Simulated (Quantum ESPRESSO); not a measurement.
Records of electronic-structure calculations. Some values are withheld and marked by numbers in brackets.

## AlN (F-43m): interpolated phonons against the q mesh

The structure is cubic, space group F-43m (No. 216). The conventional cell has a = 4.333 Å, b = 4.333 Å, c = 4.333 Å, α = 90.00°, β = 90.00°, γ = 90.00°. Nearest to Al lie 4 N at 1.88 Å. Nearest to N lie 4 Al at 1.88 Å. Farther neighbours and most contacts between anions are not listed.

```xyz
2
Lattice="-2.1665 0.0000 2.1665 0.0000 2.1665 2.1665 -2.1665 2.1665 0.0000" Properties=species:S:1:pos:R:3 pbc="T T T"
Al    0.0000    0.0000    0.0000
N    -3.2498    3.2498    3.2498
```

```
method                                                             : DFT LDA, scalar-relativistic, plane waves, PseudoDojo norm-conserving pseudopotentials
program                                                            : Quantum ESPRESSO 7.5
settings of one run                                                : cutoff 84 Ry, 8×8×8 k-mesh, fixed occupations, response threshold 1.00e-18, field response on, 4×4×4 q-mesh
notes                                                              : The two densest meshes still part, so the bands between solved points are not converged. Each mesh is exact only on its own points: even meshes hold the zone-boundary points at one half, odd ones interpolate them. These are harmonic frequencies at zero temperature: anharmonic shifts and linewidths and thermal expansion are left out. The structure comes from a database and need not be the phase that is stable at ambient conditions.
space group after relaxation                                       : F-43m
volume per atom                                                    : 10.2 Å³
gap on the k-mesh                                                  : 3.27 eV
highest optical zone-centre mode (no LO-TO term)                   : 669.5 cm⁻¹
highest mode moved by the LO-TO term                               : [1]
mean high-frequency dielectric constant                            : 4.5
largest Born charge in size (third of the trace)                   : 2.53 e
mean static dielectric constant                                    : 8.25
q mesh                                                             : 4×4×4
lowest mode on the q mesh (acoustic ones at the zone centre apart) : 165.4 cm⁻¹
zero-point energy per atom                                         : 98.7 meV
heat capacity at 300 K                                             : 15.0 J/(mol atoms K)
vibrational entropy at 300 K                                       : 10.0 J/(mol atoms K)
imaginary modes on the q mesh                                      : none
```

**Question.** What are the withheld values?

[1] highest mode moved by the LO-TO term (AlN): 906.3 cm⁻¹. AlN (F-43m) is dynamically stable on the 4×4×4 mesh; its spectrum reaches 906 cm⁻¹.

Wall times in the study that this comes from, which may hold more runs than are used here (LDA, AlN, 2 atoms, k-mesh 8×8×8), on shared hosts:

| program | run | cutoff | q-mesh | hardware | runs | wall time |
| --- | --- | --- | --- | --- | --- | --- |
| Quantum ESPRESSO's pw.x | SCF | 84 Ry | – | 4 MPI ranks of Intel Xeon Platinum 8375C at 2.90GHz (Ice Lake) | 2 | 2.5 to 2.9 s each |
| Quantum ESPRESSO's pw.x | cell relaxation | 101 Ry | – | 4 MPI ranks of Intel Xeon Platinum 8375C at 2.90GHz (Ice Lake) | 1 | 11 s |
| Quantum ESPRESSO's ph.x | phonons by linear response | 84 Ry | 1×1×1 to 4×4×4 | 4 MPI ranks of Intel Xeon Platinum 8375C at 2.90GHz (Ice Lake) | 4 | 19 s to 8.3 min each |
| Quantum ESPRESSO's q2r.x | real-space force constants | 84 Ry | 1×1×1 to 4×4×4 | 1 thread of Intel Xeon Platinum 8375C at 2.90GHz (Ice Lake) | 4 | 0.56 to 0.62 s each |
| Quantum ESPRESSO's matdyn.x | phonon dispersion | 84 Ry | 1×1×1 to 4×4×4 | 1 thread of Intel Xeon Platinum 8375C at 2.90GHz (Ice Lake) | 3 | 0.57 to 0.59 s each |
| Quantum ESPRESSO's matdyn.x | phonon density of states | 84 Ry | 1×1×1 to 4×4×4 | 1 thread of Intel Xeon Platinum 8375C at 2.90GHz (Ice Lake) | 4 | 12 s each |
| Quantum ESPRESSO's dynmat.x | zone-centre modes, IR and Raman | 84 Ry | – | 1 thread of Intel Xeon Platinum 8375C at 2.90GHz (Ice Lake) | 2 | 0.56 to 0.57 s each |

Each time is that of one step. Some steps read the files of earlier runs, which need not all be listed here.

[Host names and launcher messages were left out of these logs when they were recorded.]

[Logs are printed without paths, hosts, clocks, repeated set-up lines and the standing remarks that a program may print on its own settings, such as how far it seeks lower states.]

[Hosts, paths, dates, database ids (printed as entryN), source tags and the programs' standing remarks are cut or masked in the printed files.]
